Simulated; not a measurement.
**ZnS (F-43m): least direct gap against volume**

The cell of ZnS (F-43m) is scaled evenly and the response computed anew at each volume, on one mesh.

The structure is cubic, space group F-43m (No. 216). Conventional cell: a = 5.404 Å, b = 5.404 Å, c = 5.404 Å, α = 90.00°, β = 90.00°, γ = 90.00°. Zn on site c is surrounded by 4 S at 2.34 Å. S on site a has 4 Zn at 2.34 Å as nearest neighbours.

Method: PBE, independent particles, k-mesh 8×8×8 with interpolation inside its cells, Gaussian parameter 0.1 eV.

Launch of the response step: `dft run input.yaml --threads 4 --pin off --max-ram 8192MiB --backend cpu --events-out ev --progress --plain --runs-dir out`. The series took 55 s in all, on 4 threads of Intel(R) Xeon(R) Processor @ 2.50GHz (Skylake/Cascade Lake), with other jobs on the host.

```tsv
V/V₀	V (Å³, primitive cell)	least direct gap (eV)
0.94	37.09	2.381
0.96	37.88	2.288
0.98	38.66	2.197
1.00	39.45	2.109
1.02	40.24	2.024
1.04	41.03	1.941
1.06	41.82	?
```

For small changes the quantity should be close to linear in ln V.

Working, on the rows shown:

| x = ln(V/V₀) | y = least direct gap |
| --- | --- |
| -0.0618754 | 2.381 |
| -0.040822 | 2.288 |
| -0.0202027 | 2.197 |
| 0 | 2.109 |
| 0.0198026 | 2.024 |
| 0.0392207 | 1.941 |

Means: x̄ = -0.010646, ȳ = 2.1567. Σ(x − x̄)(y − ȳ) = -0.03114, Σ(x − x̄)² = 0.007154. Slope = -0.03114 / 0.007154 = -4.353; intercept = ȳ − slope · x̄ = 2.1103. The line misses the rows shown by at most 0.0014 eV.

Q: What does the fit predict for the withheld row, and how well does it do?

A: At x = 0.058269 the line gives y = 1.8566 eV. The run gave 1.861 eV, so the extrapolation is off by 0.0044 eV, 0.8 % of the range in the table.

Between the rows on either side of x = 0 the slope is (2.024 − 2.197) / (0.019803 − (-0.020203)) = -4.324. That is a volume deformation potential of -4.3 eV: the least direct gap on this mesh widens by 43 meV for each per cent of compression. The cell comes from an older database entry, whose edges can be off by a per cent or so. PBE gaps are as a rule too small.

[Logs are printed without paths, hosts, clocks, repeated set-up lines and the standing remarks that a program may print on its own settings, such as how far it seeks lower states.]
